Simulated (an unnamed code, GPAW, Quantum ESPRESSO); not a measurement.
# Bands by layer and vacuum level of the (110) face of bcc Li (6-atom slab), part 3 of 6

How far below the vacuum do the levels of the (110) face of bcc Li (6-atom slab) lie, and where along the normal do they sit?

unnamed code, Quantum ESPRESSO 7.5 and GPAW 26.7.0; DFT, PBEsol, plane-wave PAW, default files, scalar-relativistic (the session's first sound run).

So far. Step 2 (The crystal that the slab is cut from): At the Fermi level the DOS is 0.48 states/eV a cell. Step 4 (Layer-resolved bands, DOS and potential): The largest force component on a free atom is 0.007 eV/Å, so the atoms are at rest for these settings too. At the Fermi level the DOS is 2.89 states/eV a cell.

## (5) Quantum ESPRESSO: self-consistent run

This step: DFT, PBEsol, plane waves, ultrasoft GBRV pseudopotentials, scalar-relativistic (Quantum ESPRESSO 7.5).

The main run's cell is run in Quantum ESPRESSO, with other potentials, to see which digits hang on the program.

Contents of scf.in:

```
&control
  calculation = 'scf'
  prefix = 'pes'
  outdir = './tmp'
  pseudo_dir = './pp'
  tprnfor = .true.
/
&system
  ibrav = 0
  nat = 6
  ntyp = 1
  ecutwfc = 40.0
  ecutrho = 200.0
  occupations = 'smearing'
  nbnd = 18
  smearing = 'fd'
  degauss = 0.00367
/
&electrons
  conv_thr = 3.6e-08
  mixing_beta = 0.3
  electron_maxstep = 120
  mixing_mode = 'local-TF'
/
ATOMIC_SPECIES
Li 6.9400 li_pbesol_v1.4.uspp.F.UPF
CELL_PARAMETERS angstrom
 3.039142949 -0.000000000 0.000000000
 -4.052190599 2.865331451 0.000000000
 0.000000000 0.000000000 26.407249136
ATOMIC_POSITIONS crystal
Li 1.000000000 1.000000000 0.723839201
Li 1.000000000 0.500000000 0.637044433
Li 1.000000000 1.000000000 0.546984254
Li 1.000000000 0.500000000 0.453015746
Li 1.000000000 1.000000000 0.362955567
Li 1.000000000 0.500000000 0.276160799
K_POINTS automatic
20 20 1 0 0 0
```

Run with:

```bash
$ OMP_NUM_THREADS=1 mpirun -n 4 pw.x -nk 4 -in scf.in > scf.out
```

Output:

```text
Program PWSCF v.7.5 starts

     This program is part of the open-source Quantum ESPRESSO suite
     for quantum simulation of materials; please cite
         "P. Giannozzi et al., J. Phys.:Condens. Matter 21 395502 (2009);
         "P. Giannozzi et al., J. Phys.:Condens. Matter 29 465901 (2017);
         "P. Giannozzi et al., J. Chem. Phys. 152 154105 (2020);
          URL
     in publications or presentations arising from this work. More details at

     Parallel version (MPI & OpenMP), running on       4 processor cores
     Number of MPI processes:                 4
     Threads/MPI process:                     1

     MPI processes distributed on     1 nodes
     376216 MiB available memory on the printing compute node when the environment starts

     Current dimensions of program PWSCF are:
     Max number of different atomic species (ntypx) = 10
     Max number of k-points (npk) =  40000
     Max angular momentum in pseudopotentials (lmaxx) =  4
     Message from routine setup:
     using ibrav=0 with symmetry is DISCOURAGED, use correct ibrav instead

     K-points division:     npool     =       4
     Subspace diagonalization in iterative solution of the eigenvalue problem:
     a serial algorithm will be used

     G-vector sticks info
     --------------------
     sticks:   dense  smooth     PW     G-vecs:    dense   smooth      PW
     Sum         487     399    151                73923    53163   12337

     Using Slab Decomposition

     bravais-lattice index     =            0
     lattice parameter (alat)  =       5.7431  a.u.
     unit-cell volume          =    1551.8358 (a.u.)^3
     number of atoms/cell      =            6
     number of atomic types    =            1
     number of electrons       =        18.00
     number of Kohn-Sham states=           18
     kinetic-energy cutoff     =      40.0000  Ry
     charge density cutoff     =     200.0000  Ry
     scf convergence threshold =      3.6E-08
     mixing beta               =       0.3000
     number of iterations used =            8  local-TF  mixing
     Exchange-correlation= SLA  PW   PSX  PSC
                           (   1   4  10   8   0   0   0)

     celldm(1)=   5.743148  celldm(2)=   0.000000  celldm(3)=   0.000000
     celldm(4)=   0.000000  celldm(5)=   0.000000  celldm(6)=   0.000000

     crystal axes: (cart. coord. in units of alat)
               a(1) = (   1.000000  -0.000000   0.000000 )
               a(2) = (  -1.333333   0.942809   0.000000 )
               a(3) = (   0.000000   0.000000   8.689045 )

     reciprocal axes: (cart. coord. in units 2 pi/alat)
               b(1) = (  1.000000  1.414214 -0.000000 )
               b(2) = (  0.000000  1.060660 -0.000000 )
               b(3) = ( -0.000000 -0.000000  0.115087 )

     PseudoPot. # 1 for Li read from file:
     ./pp/li_pbesol_v1.4.uspp.F.UPF
     Pseudo is Ultrasoft, Zval =  3.0
     Generated by new atomic code, or converted to UPF format
     Using radial grid of  751 points,  5 beta functions with:
                l(1) =   0
                l(2) =   0
                l(3) =   0
                l(4) =   1
                l(5) =   1
     Q(r) pseudized with 10 coefficients,  rinner =    1.150   1.150   1.150

     atomic species   valence    mass     pseudopotential
     Li                3.00     6.94000     Li( 1.00)

      4 Sym. Ops., with inversion, found ( 2 have fractional translation)

   Cartesian axes

     site n.     atom                  positions (alat units)
         1        Li     tau(   1) = (  -0.3333333   0.9428090   6.2894712  )
         2        Li     tau(   2) = (   0.3333333   0.4714045   5.5353076  )
         3        Li     tau(   3) = (  -0.3333333   0.9428090   4.7527707  )
         4        Li     tau(   4) = (   0.3333333   0.4714045   3.9362741  )
         5        Li     tau(   5) = (  -0.3333333   0.9428090   3.1537372  )
         6        Li     tau(   6) = (   0.3333333   0.4714045   2.3995735  )

     number of k points=   202  Fermi-Dirac smearing, width (Ry)=  0.0037

     Number of k-points >= 100: set verbosity='high' to print them.

     Dense  grid:    73923 G-vectors     FFT dimensions: (  25,  48, 225)

     Smooth grid:    53163 G-vectors     FFT dimensions: (  24,  40, 216)

     Initial potential from superposition of free atoms

     starting charge      15.2952, renormalised to      18.0000

     negative rho (up, down):  8.965E-05 0.000E+00
     Starting wfcs are   30 randomized atomic wfcs

     Self-consistent Calculation

     iteration #  1     ecut=    40.00 Ry     beta= 0.30
     Davidson diagonalization with overlap
     ethr =  1.00E-02,  avg # of iterations =  5.1

     negative rho (up, down):  1.931E-04 0.000E+00

     total energy              =     -86.60778566 Ry
     estimated scf accuracy    <       1.13163045 Ry

     iteration #  2     ecut=    40.00 Ry     beta= 0.30
     Davidson diagonalization with overlap
     ethr =  6.29E-03,  avg # of iterations =  1.0

     negative rho (up, down):  1.047E-03 0.000E+00

     total energy              =     -86.13040955 Ry
     estimated scf accuracy    <       0.73042788 Ry

     iteration #  3     ecut=    40.00 Ry     beta= 0.30
     Davidson diagonalization with overlap
     ethr =  4.06E-03,  avg # of iterations =  1.0

     negative rho (up, down):  1.453E-03 0.000E+00

     total energy              =     -86.16600075 Ry
     estimated scf accuracy    <       0.02227850 Ry

     iteration #  4     ecut=    40.00 Ry     beta= 0.30
     Davidson diagonalization with overlap
     c_bands:  1 eigenvalues not converged
     c_bands:  1 eigenvalues not converged
     ethr =  1.24E-04,  avg # of iterations =  5.8

     negative rho (up, down):  1.635E-03 0.000E+00

     total energy              =     -86.18035417 Ry
     estimated scf accuracy    <       0.00702478 Ry

     iteration #  5     ecut=    40.00 Ry     beta= 0.30
     Davidson diagonalization with overlap
     ethr =  3.90E-05,  avg # of iterations =  2.9

     negative rho (up, down):  1.393E-03 0.000E+00

     total energy              =     -86.18065698 Ry
     estimated scf accuracy    <       0.00056926 Ry

     iteration #  6     ecut=    40.00 Ry     beta= 0.30
     Davidson diagonalization with overlap
     c_bands:  1 eigenvalues not converged
     ethr =  3.16E-06,  avg # of iterations =  9.1

     negative rho (up, down):  9.079E-04 0.000E+00

     total energy              =     -86.18074030 Ry
     estimated scf accuracy    <       0.00035786 Ry

     iteration #  7     ecut=    40.00 Ry     beta= 0.30
     Davidson diagonalization with overlap
     ethr =  1.99E-06,  avg # of iterations =  2.9

     negative rho (up, down):  5.360E-04 0.000E+00

     total energy              =     -86.18072240 Ry
     estimated scf accuracy    <       0.00005686 Ry

     iteration #  8     ecut=    40.00 Ry     beta= 0.30
     Davidson diagonalization with overlap
     ethr =  3.16E-07,  avg # of iterations =  3.1

     negative rho (up, down):  6.097E-05 0.000E+00

     total energy              =     -86.18071670 Ry
     estimated scf accuracy    <       0.00001580 Ry

     iteration #  9     ecut=    40.00 Ry     beta= 0.30
     Davidson diagonalization with overlap
     ethr =  8.78E-08,  avg # of iterations =  4.1

     negative rho (up, down):  2.925E-05 0.000E+00

     total energy              =     -86.18071514 Ry
     estimated scf accuracy    <       0.00000672 Ry

     iteration # 10     ecut=    40.00 Ry     beta= 0.30
     Davidson diagonalization with overlap
     ethr =  3.73E-08,  avg # of iterations =  1.2

     negative rho (up, down):  1.220E-08 0.000E+00

     total energy              =     -86.18071350 Ry
     estimated scf accuracy    <       0.00000298 Ry

     iteration # 11     ecut=    40.00 Ry     beta= 0.30
     Davidson diagonalization with overlap
     ethr =  1.66E-08,  avg # of iterations =  1.8

     negative rho (up, down):  5.272E-08 0.000E+00

     total energy              =     -86.18071389 Ry
     estimated scf accuracy    <       0.00000045 Ry

     iteration # 12     ecut=    40.00 Ry     beta= 0.30
     Davidson diagonalization with overlap
     ethr =  2.49E-09,  avg # of iterations =  2.1

     negative rho (up, down):  4.994E-06 0.000E+00

     total energy              =     -86.18071398 Ry
     estimated scf accuracy    <       0.00000040 Ry

     iteration # 13     ecut=    40.00 Ry     beta= 0.30
     Davidson diagonalization with overlap
     ethr =  2.20E-09,  avg # of iterations =  1.9

     negative rho (up, down):  4.385E-06 0.000E+00

     End of self-consistent calculation

     Number of k-points >= 100: set verbosity='high' to print the bands.

     the Fermi energy is    -0.8712 ev

!    total energy              =     -86.18071406 Ry
     estimated scf accuracy    <       0.00000003 Ry
     smearing contrib. (-TS)   =      -0.00175210 Ry
     internal energy E=F+TS    =     -86.17896196 Ry

     The total energy is F=E-TS. E is the sum of the following terms:
     one-electron contribution =    -293.28802195 Ry
     hartree contribution      =     138.10996079 Ry
     xc contribution           =     -19.58772373 Ry
     ewald contribution        =      88.58682293 Ry

     convergence has been achieved in  13 iterations

     Forces acting on atoms (cartesian axes, Ry/au):

     atom    1 type  1   force =     0.00000000    0.00000000    0.00020979
     atom    2 type  1   force =     0.00000000    0.00000000    0.00023559
     atom    3 type  1   force =     0.00000000    0.00000000   -0.00210251
     atom    4 type  1   force =     0.00000000    0.00000000    0.00210251
     atom    5 type  1   force =     0.00000000    0.00000000   -0.00023559
     atom    6 type  1   force =     0.00000000    0.00000000   -0.00020979

     Total force =     0.003007     Total SCF correction =     0.000121

     XML data file, charge density, pseudopotentials, collected wavefunctions

     Called by init_run:

     Called by electrons:

     Called by c_bands:

     Called by *egterg:

     Called by h_psi:

     General routines

     Parallel routines

=------------------------------------------------------------------------------=
   JOB DONE.
=------------------------------------------------------------------------------=
```

Numbers from this step:

* free energy: -1172.5483 eV
* Fermi energy: -0.8712 eV

## (6) Quantum ESPRESSO: planar potential

pp.x writes the bare plus Hartree potential and average.x takes its planar mean, whose flat part in the vacuum is the vacuum level.

Contents of pp.in:

```
&inputpp
  prefix = 'pes'
  outdir = './tmp'
  filplot = 'v.dat'
  plot_num = 11
/
```

Contents of average.in:

```
1
v.dat
1.0
400
3
3.779
```

Run with:

```bash
$ OMP_NUM_THREADS=1 pp.x -in pp.in > pp.out
$ OMP_NUM_THREADS=1 average.x < average.in > average.out
```

Output:

```text
[banner, memory and clock lines left out]
Program POST-PROC v.7.5 starts

          URL

     ./tmp/pes.save/

     IMPORTANT: XC functional enforced from input :
     Exchange-correlation= PBESOL
                           (   1   4  10   8   0   0   0)
     Any further DFT definition will be discarded
     Please, verify this is what you really want

     G-vector sticks info

     negative rho (up, down):  4.385E-06 0.000E+00

     Calling punch_plot, plot_num =  11
     Writing data to file  v.dat
     Message from routine chdens:
     namelist plot not found or invalid, exiting
```

Hardware: 1 MPI rank.

This step gave:

```yaml
work_function_upper_face: 3.170 eV
work_function_lower_face: 3.170 eV
```

The planar mean, electrostatic potential oscillates, so the rows of the table below give means over windows of 2.38 Å about each position, cut where the curve ends. Its maxima inside the range that stand out by 2 % of the span (Å: eV): 8.5: 1.52, 10.8: 1.71, 13.2: 1.91, 15.6: 1.71, 18.0: 1.52. Its minima: 7.3: -2.69, 9.6: -2.33, 11.9: -2.40, 14.5: -2.40, 16.8: -2.33, 19.1: -2.69.

From the Fermi level. Table of planar mean, electrostatic potential by z; means over each step:

z (Å), planar mean, electrostatic potential (eV) and a bar from the least value:
```
     1.19       3.17 ##############################
     3.57       3.14 ##############################
     5.95       1.30 ###############
     8.33      -0.47 
    10.71      -0.21 ##
    13.09      -0.01 ####
    15.47      -0.22 ##
    17.85      -0.44 
    20.23       0.76 ##########
    22.61       3.13 ##############################
    24.99       3.17 ##############################
```

(Part 3 of 6 ends here.)

[Logs are printed without paths, hosts, clocks, repeated set-up lines and the standing remarks that a program may print on its own settings, such as how far it seeks lower states.]

[Hosts, paths, dates, database ids (printed as entryN), source tags and the programs' standing remarks are cut or masked in the printed files.]

[Maps of the electrostatic potential energy from the unnamed code leave out the sawtooth potential of an applied field or a dipole correction, so their vacuum need not be flat; work functions include it.]
